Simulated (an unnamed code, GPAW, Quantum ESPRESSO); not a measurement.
# TiSe2: valence-band photoemission, part 6 of 9

What would valence photoemission of TiSe2 look like, and what sets its shape?

What experiments report for this system:
- Band energy, binding energy of Se 4p-derived band (peak C) at M point, relative to Fermi level: 2 eV (momentum-resolved photoelectron spectroscopy; single crystal grown by chemical vapor transport, cleaved before measurement; 300 K; rounded band position read from photoemission map; kz only approximately at M, based on an assumed inner potential). “Momentum-resolved resonant photoelectron spectroscopic study for 1T-TiSe2: Observation of negative q in the Fano resonance due to inter-atomic interaction in the valence band”, 2024, arxiv:2402.04664.

unnamed code, Quantum ESPRESSO 7.5 and GPAW 26.7.0; DFT, PBE, plane-wave PAW, default files, scalar-relativistic (the session's first sound run).

So far. Step 5 (With PBEsol): Of the bands kept, 4 cross the Fermi level on this path. Step 6 (Quantum ESPRESSO: self-consistent run): The run ends at a pressure of 1.48 GPa, with forces up to 0.068 eV/Å.

## 9. Quantum ESPRESSO: bands

Level of this step: DFT, PBE, plane waves, ultrasoft GBRV pseudopotentials, scalar-relativistic (Quantum ESPRESSO).

The bands are solved at chosen points on the fixed potential.

Input file bands.in:

```
&control
  calculation = 'bands'
  prefix = 'pes'
  outdir = './tmp'
  pseudo_dir = './pp'
  verbosity = 'high'
/
&system
  ibrav = 0
  nat = 3
  ntyp = 2
  ecutwfc = 40.0
  ecutrho = 200.0
  occupations = 'smearing'
  nbnd = 22
  smearing = 'fd'
  degauss = 0.00147
/
&electrons
  conv_thr = 3e-09
  mixing_beta = 0.5
  electron_maxstep = 120
  diago_full_acc = .true.
/
ATOMIC_SPECIES
Se 78.9710 se_pbe_v1.uspp.F.UPF
Ti 47.8670 ti_pbe_v1.4.uspp.F.UPF
CELL_PARAMETERS angstrom
 3.536000000 0.000000000 0.000000000
 -1.768000000 3.062265828 0.000000000
 0.000000000 0.000000000 6.004000000
ATOMIC_POSITIONS crystal
Se 0.666666667 0.333333333 0.744800000
Se 0.333333333 0.666666667 0.255200000
Ti 0.000000000 0.000000000 0.000000000
K_POINTS crystal
93
 0.00000000 0.00000000 0.00000000 1
 0.05000000 0.00000000 0.00000000 1
 0.10000000 0.00000000 0.00000000 1
 0.15000000 0.00000000 0.00000000 1
 0.20000000 0.00000000 0.00000000 1
 0.25000000 0.00000000 0.00000000 1
 ! [... 85 more points ...]
 0.33333300 0.33333300 0.05000000 1
 0.33333300 0.33333300 0.00000000 1
```

Run with:

```sh
> OMP_NUM_THREADS=1 mpirun -n 4 pw.x -nk 4 -in bands.in > bands.out
```

The log of the run:

```text
[banner, memory and clock lines left out]
Program PWSCF v.7.5 starts

          URL

     Atomic positions and unit cell read from directory:
     ./tmp/pes.save/

     Message from routine setup:
     using ibrav=0 with symmetry is DISCOURAGED, use correct ibrav instead

     G-vector sticks info

     bravais-lattice index     =            0
     lattice parameter (alat)  =       6.6821  a.u.
     unit-cell volume          =     438.7250 (a.u.)^3
     number of atoms/cell      =            3
     number of atomic types    =            2
     number of electrons       =        24.00
     number of Kohn-Sham states=           22
     kinetic-energy cutoff     =      40.0000  Ry
     charge density cutoff     =     200.0000  Ry
     Exchange-correlation=  SLA  PW   PBX  PBC
                           (   1   4   3   4   0   0   0)

     celldm(1)=   6.682072  celldm(2)=   0.000000  celldm(3)=   0.000000
     celldm(4)=   0.000000  celldm(5)=   0.000000  celldm(6)=   0.000000

     crystal axes: (cart. coord. in units of alat)
               a(1) = (   1.000000   0.000000   0.000000 )
               a(2) = (  -0.500000   0.866025   0.000000 )
               a(3) = (   0.000000   0.000000   1.697964 )

     reciprocal axes: (cart. coord. in units 2 pi/alat)
               b(1) = (  1.000000  0.577350 -0.000000 )
               b(2) = (  0.000000  1.154701  0.000000 )
               b(3) = (  0.000000 -0.000000  0.588941 )

     PseudoPot. # 1 for Se read from file:
     ./pp/se_pbe_v1.uspp.F.UPF
     Pseudo is Ultrasoft + core correction, Zval =  6.0
     Generated by new atomic code, or converted to UPF format
     Using radial grid of  877 points,  6 beta functions with:
                l(1) =   0
                l(2) =   0
                l(3) =   1
                l(4) =   1
                l(5) =   2
                l(6) =   2
     Q(r) pseudized with  8 coefficients,  rinner =    1.300   1.300   1.300
                                                       1.300   1.300

     PseudoPot. # 2 for Ti read from file:
     ./pp/ti_pbe_v1.4.uspp.F.UPF
     Pseudo is Ultrasoft + core correction, Zval = 12.0
     Generated by new atomic code, or converted to UPF format
     Using radial grid of  851 points,  6 beta functions with:
                l(1) =   0
                l(2) =   0
                l(3) =   1
                l(4) =   1
                l(5) =   2
                l(6) =   2
     Q(r) pseudized with  6 coefficients,  rinner =    1.000   1.000   1.000
                                                       1.000   1.000

     atomic species   valence    mass     pseudopotential
     Se                6.00    78.97100     Se( 1.00)
     Ti               12.00    47.86700     Ti( 1.00)

     12 Sym. Ops., with inversion, found

                                    s                        frac. trans.

      isym =  1     identity

 cryst.   s( 1) = (     1          0          0      )
                  (     0          1          0      )
                  (     0          0          1      )

 cart.    s( 1) = (  1.0000000  0.0000000  0.0000000 )
                  (  0.0000000  1.0000000  0.0000000 )
                  (  0.0000000  0.0000000  1.0000000 )

      isym =  2     180 deg rotation - cart. axis [1,0,0]

 cryst.   s( 2) = (     1          0          0      )
                  (    -1         -1          0      )
                  (     0          0         -1      )

 cart.    s( 2) = (  1.0000000  0.0000000  0.0000000 )
                  (  0.0000000 -1.0000000  0.0000000 )
                  (  0.0000000  0.0000000 -1.0000000 )

      isym =  3     120 deg rotation - cryst. axis [0,0,1]

 cryst.   s( 3) = (     0          1          0      )
                  (    -1         -1          0      )
                  (     0          0          1      )

 cart.    s( 3) = ( -0.5000000 -0.8660254  0.0000000 )
                  (  0.8660254 -0.5000000  0.0000000 )
                  (  0.0000000  0.0000000  1.0000000 )

      isym =  4     120 deg rotation - cryst. axis [0,0,-1]

 cryst.   s( 4) = (    -1         -1          0      )
                  (     1          0          0      )
                  (     0          0          1      )

 cart.    s( 4) = ( -0.5000000  0.8660254  0.0000000 )
                  ( -0.8660254 -0.5000000  0.0000000 )
                  (  0.0000000  0.0000000  1.0000000 )

      isym =  5     180 deg rotation - cryst. axis [0,1,0]

 cryst.   s( 5) = (    -1         -1          0      )
[...]
cart.    s( 5) = ( -0.5000000 -0.8660254  0.0000000 )
[...]
isym =  6     180 deg rotation - cryst. axis [1,1,0]

 cryst.   s( 6) = (     0          1          0      )
[...]
cart.    s( 6) = ( -0.5000000  0.8660254  0.0000000 )
[...]
isym =  7     inversion

 cryst.   s( 7) = (    -1          0          0      )
[...]
cart.    s( 7) = ( -1.0000000  0.0000000  0.0000000 )
[...]
isym =  8     inv. 180 deg rotation - cart. axis [1,0,0]

 cryst.   s( 8) = (    -1          0          0      )
[...]
cart.    s( 8) = ( -1.0000000  0.0000000  0.0000000 )
[...]
isym =  9     inv. 120 deg rotation - cryst. axis [0,0,1]

 cryst.   s( 9) = (     0         -1          0      )
[...]
cart.    s( 9) = (  0.5000000  0.8660254  0.0000000 )
[...]
isym = 10     inv. 120 deg rotation - cryst. axis [0,0,-1]

 cryst.   s(10) = (     1          1          0      )
[...]
cart.    s(10) = (  0.5000000 -0.8660254  0.0000000 )
[...]
isym = 11     inv. 180 deg rotation - cryst. axis [0,1,0]

 cryst.   s(11) = (     1          1          0      )
                  (     0         -1          0      )
                  (     0          0          1      )

 cart.    s(11) = (  0.5000000  0.8660254  0.0000000 )
                  (  0.8660254 -0.5000000  0.0000000 )
                  (  0.0000000  0.0000000  1.0000000 )

      isym = 12     inv. 180 deg rotation - cryst. axis [1,1,0]

 cryst.   s(12) = (     0         -1          0      )
                  (    -1          0          0      )
                  (     0          0          1      )

 cart.    s(12) = (  0.5000000 -0.8660254  0.0000000 )
                  ( -0.8660254 -0.5000000  0.0000000 )
                  (  0.0000000  0.0000000  1.0000000 )

   Cartesian axes

     site n.     atom                  positions (alat units)
         1        Se     tau(   1) = (   0.5000000   0.2886751   1.2646434  )
[...]
k(   90) = (   0.3333330   0.3333330   0.1500000), wk =   0.0215054
        k(   91) = (   0.3333330   0.3333330   0.1000000), wk =   0.0215054
        k(   92) = (   0.3333330   0.3333330   0.0500000), wk =   0.0215054
        k(   93) = (   0.3333330   0.3333330   0.0000000), wk =   0.0215054

     Dense  grid:    20955 G-vectors     FFT dimensions: (  32,  32,  54)

     Smooth grid:    15087 G-vectors     FFT dimensions: (  27,  27,  45)

     Check: negative core charge=   -0.000002

     The potential is recalculated from file :
     ./tmp/pes.save/charge-density

     negative rho (up, down):  1.436E-03 0.000E+00
     Starting wfcs are   18 randomized atomic wfcs +    4 random wfcs

     Band Structure Calculation
     Davidson diagonalization with overlap

     Computing kpt #:     1  of    24 on this pool

     Computing kpt #:     2  of    24 on this pool

     Computing kpt #:     3  of    24 on this pool

     Computing kpt #:     4  of    24 on this pool

     Computing kpt #:     5  of    24 on this pool

     Computing kpt #:     6  of    24 on this pool

     Computing kpt #:     7  of    24 on this pool

     Computing kpt #:     8  of    24 on this pool

     Computing kpt #:     9  of    24 on this pool

     Computing kpt #:    10  of    24 on this pool

     Computing kpt #:    11  of    24 on this pool

     Computing kpt #:    12  of    24 on this pool

     Computing kpt #:    13  of    24 on this pool

     Computing kpt #:    14  of    24 on this pool

     Computing kpt #:    15  of    24 on this pool

     Computing kpt #:    16  of    24 on this pool

     Computing kpt #:    17  of    24 on this pool

     Computing kpt #:    18  of    24 on this pool

     Computing kpt #:    19  of    24 on this pool

     Computing kpt #:    20  of    24 on this pool

     Computing kpt #:    21  of    24 on this pool

     Computing kpt #:    22  of    24 on this pool

     Computing kpt #:    23  of    24 on this pool

     Computing kpt #:    24  of    24 on this pool

     ethr =  1.25E-11,  avg # of iterations = 65.8

     End of band structure calculation

          k = 0.0000 0.0000 0.0000 (  1883 PWs)   bands (ev):

   -49.7018 -25.9299 -25.9173 -25.9173  -6.0554  -4.6238   2.5543   5.5879
     5.5879   8.0889   8.3573   8.3573   8.3797   8.3797   8.5493  11.2241
    11.2241  13.5569  13.7385  17.3128  17.3128  18.8445

          k = 0.0500 0.0289 0.0000 (  1881 PWs)   bands (ev):

   -49.7016 -25.9294 -25.9195 -25.9178  -6.0282  -4.6146   2.5905   5.5199
     5.5959   7.9118   8.0441   8.0883   8.4632   8.6710   8.7194  11.1200
    11.2094  13.7848  13.9081  17.2043  17.4255  18.8795

          k = 0.1000 0.0577 0.0000 (  1885 PWs)   bands (ev):

   -49.7011 -25.9281 -25.9258 -25.9192  -5.9477  -4.5877   2.6982   5.3378
     5.6179   7.2697   7.7200   8.0421   8.4283   8.8978   8.9268  10.9407
    11.1789  14.2679  14.3910  16.9721  17.7463  18.9118

          k = 0.1500 0.0866 0.0000 (  1881 PWs)   bands (ev):

   -49.7002 -25.9357 -25.9259 -25.9214  -5.8176  -4.5457   2.8738   5.0863
     5.6486   6.5318   7.4140   7.8745   8.3672   9.0369   9.1136  10.8612
    11.1634  14.7479  14.9954  16.8291  18.2098  18.2100

          k = 0.2000 0.1155 0.0000 (  1880 PWs)   bands (ev):

   -49.6992 -25.9480 -25.9242 -25.9232  -5.6441  -4.4931   3.1112   4.8007
     5.6794   5.7815   7.1415   7.5616   8.2937   9.1681   9.2217  10.9217
    11.1876  15.0015  15.4324  16.9597  17.3456  18.0355

          k = 0.2500 0.1443 0.0000 (  1870 PWs)   bands (ev):

   -49.6980 -25.9617 -25.9273 -25.9202  -5.4365  -4.4360   3.4000   4.4795
     5.1081   5.6999   6.9156   7.1522   8.2172   9.2643   9.3006  11.0568
    11.2518  14.9318  15.5502  16.4155  17.6357  17.9409

          k = 0.3000 0.1732 0.0000 (  1860 PWs)   bands (ev):

   -49.6969 -25.9753 -25.9304 -25.9173  -5.2078  -4.3830   3.7105   4.0724
     4.6400   5.7014   6.7092   6.7450   8.1450   9.2692   9.4283  11.1757
    11.3370  14.7410  15.3126  15.9089  17.8726  17.9330

          k = 0.3500 0.2021 0.0000 (  1878 PWs)   bands (ev):

   -49.6958 -25.9875 -25.9332 -25.9146  -4.9747  -4.3443   3.5230   4.1195
     4.3867   5.6827   6.2764   6.6305   8.0832   9.2616   9.5359  11.2163
    11.4212  14.5538  14.9605  15.6298  17.4934  18.0266

          k = 0.4000 0.2309 0.0000 (  1882 PWs)   bands (ev):

[...]
11.4889  14.3653  14.7638  15.4675  17.2010  17.9937

          k = 0.4500 0.2598 0.0000 (  1892 PWs)   bands (ev):

[...]
11.5320  14.1977  14.7271  15.3862  17.0173  17.8941

          k = 0.5000 0.2887 0.0000 (  1890 PWs)   bands (ev):

[...]
11.5467  14.1332  14.7294  15.3635  16.9546  17.8453

          k = 0.4833 0.3175 0.0000 (  1886 PWs)   bands (ev):

[...]
11.4840  14.2300  14.7587  15.3271  16.9845  17.8661

          k = 0.4667 0.3464 0.0000 (  1882 PWs)   bands (ev):

[...]
11.3238  14.4907  14.7922  15.2911  17.0579  17.9285

          k = 0.4500 0.3753 0.0000 (  1880 PWs)   bands (ev):

[...]
11.1188  14.6925  14.8570  15.4290  17.1441  18.0332

          k = 0.4333 0.4041 0.0000 (  1882 PWs)   bands (ev):

[...]
11.0134  14.4883  15.2765  15.7406  17.2212  18.1806

          k = 0.4167 0.4330 0.0000 (  1886 PWs)   bands (ev):

[...]
10.9529  14.2640  15.7083  16.1544  17.2802  18.3692

[...]
k = 0.3333 0.5773 0.2061 (  1887 PWs)   bands (ev):

[...]
11.1231  15.0776  15.2862  15.2862  17.6350  19.1684

          k = 0.3333 0.5773 0.1767 (  1869 PWs)   bands (ev):

[...]
11.0069  14.7356  15.5522  15.5522  17.9414  19.1351

          k = 0.3333 0.5773 0.1472 (  1851 PWs)   bands (ev):

[...]
10.8830  14.4284  15.8583  15.8583  18.1750  19.0926

          k = 0.3333 0.5773 0.1178 (  1866 PWs)   bands (ev):

[...]
10.7615  14.1647  16.1848  16.1848  18.3391  19.0403

          k = 0.3333 0.5773 0.0883 (  1869 PWs)   bands (ev):

   -49.6934 -25.9782 -25.9782 -25.9083  -4.2968  -4.2968   3.6817   3.8703
     3.8703   5.4008   5.4445   5.4445   9.0023   9.4312   9.4312  10.6515
    10.6515  13.9514  16.5083  16.5083  18.4494  18.9781

          k = 0.3333 0.5773 0.0589 (  1875 PWs)   bands (ev):

   -49.6934 -25.9782 -25.9782 -25.9083  -4.2972  -4.2972   3.6445   3.9130
     3.9130   5.3833   5.3834   5.4685   9.0013   9.4809   9.4809  10.5619
    10.5619  13.7943  16.7970  16.7970  18.5201  18.9098

          k = 0.3333 0.5773 0.0294 (  1878 PWs)   bands (ev):

   -49.6934 -25.9782 -25.9782 -25.9083  -4.2975  -4.2975   3.6218   3.9422
     3.9422   5.3424   5.3424   5.5111   9.0007   9.5161   9.5161  10.5023
    10.5023  13.6981  17.0064  17.0064  18.5598  18.8495

          k = 0.3333 0.5773 0.0000 (  1875 PWs)   bands (ev):

   -49.6934 -25.9782 -25.9782 -25.9083  -4.2975  -4.2975   3.6142   3.9526
     3.9526   5.3279   5.3279   5.5257   9.0005   9.5290   9.5290  10.4812
    10.4812  13.6657  17.0849  17.0849  18.5727  18.8239

     XML data file, pseudopotentials, collected wavefunctions

```

Electronic bands along the path, in eV, zero at the Fermi level; # counts the bands kept:

| point | #3 | #4 | #5 | #6 | #7 | #8 | #9 | #10 |
| --- | --- | --- | --- | --- | --- | --- | --- | --- |
| Γ | -2.32 | 0.18 | 0.45 | 0.45 | 0.47 | 0.47 | 0.64 | 3.32 |
| halfway | -2.80 | -2.21 | -0.99 | -0.75 | 0.31 | 1.36 | 1.40 | 3.15 |
| M | -2.76 | -2.71 | -2.29 | -1.39 | 0.09 | 1.35 | 1.73 | 3.20 |
| halfway | -2.82 | -2.81 | -2.54 | -2.20 | 0.84 | 1.41 | 1.66 | 2.82 |
| K | -3.95 | -2.58 | -2.58 | -2.38 | 1.09 | 1.62 | 1.62 | 2.58 |
| halfway | -3.17 | -2.35 | -1.82 | -0.85 | 0.58 | 1.49 | 1.53 | 2.56 |
| Γ | -2.32 | 0.18 | 0.45 | 0.45 | 0.47 | 0.47 | 0.64 | 3.32 |
| halfway | -2.29 | -1.17 | 0.36 | 0.36 | 0.45 | 0.45 | 1.10 | 3.48 |
| A | -2.26 | -2.26 | 0.26 | 0.26 | 0.44 | 0.44 | 1.22 | 3.64 |
| halfway | -2.48 | -2.24 | -1.40 | -0.94 | 0.34 | 1.46 | 1.76 | 2.59 |
| L | -2.71 | -2.50 | -1.21 | -0.99 | -0.16 | 1.34 | 1.70 | 3.10 |
| halfway | -2.84 | -2.79 | -2.04 | -1.60 | 0.52 | 1.40 | 1.55 | 2.88 |
| H | -3.81 | -3.13 | -2.08 | -2.08 | 1.10 | 1.26 | 1.26 | 3.40 |
| halfway | -2.53 | -2.11 | -1.87 | -1.37 | 0.77 | 1.12 | 1.85 | 2.75 |
| A | -2.26 | -2.26 | 0.26 | 0.26 | 0.44 | 0.44 | 1.22 | 3.64 |
| jump to L | -2.71 | -2.50 | -1.21 | -0.99 | -0.16 | 1.34 | 1.70 | 3.10 |
| halfway | -2.81 | -2.41 | -1.86 | -1.18 | 0.02 | 1.34 | 1.72 | 3.36 |
| M | -2.76 | -2.71 | -2.29 | -1.39 | 0.09 | 1.35 | 1.73 | 3.20 |
| jump to H | -3.81 | -3.13 | -2.08 | -2.08 | 1.10 | 1.26 | 1.26 | 3.40 |
| halfway | -4.11 | -2.70 | -2.31 | -2.31 | 1.10 | 1.41 | 1.41 | 2.98 |
| K | -3.95 | -2.58 | -2.58 | -2.38 | 1.09 | 1.62 | 1.62 | 2.58 |

Of the bands kept, 4 cross the Fermi level on this path.

[end of part 6 of 9]

[Logs are printed without paths, hosts, clocks, repeated set-up lines and the standing remarks that a program may print on its own settings, such as how far it seeks lower states.]

[Hosts, paths, dates, database ids (printed as entryN), source tags and the programs' standing remarks are cut or masked in the printed files.]

[Maps of the electrostatic potential energy from the unnamed code leave out the sawtooth potential of an applied field or a dipole correction, so their vacuum need not be flat; work functions include it.]

[Peak lists hold at most the 14 tallest peaks of each spectrum; further lines can be left out.]
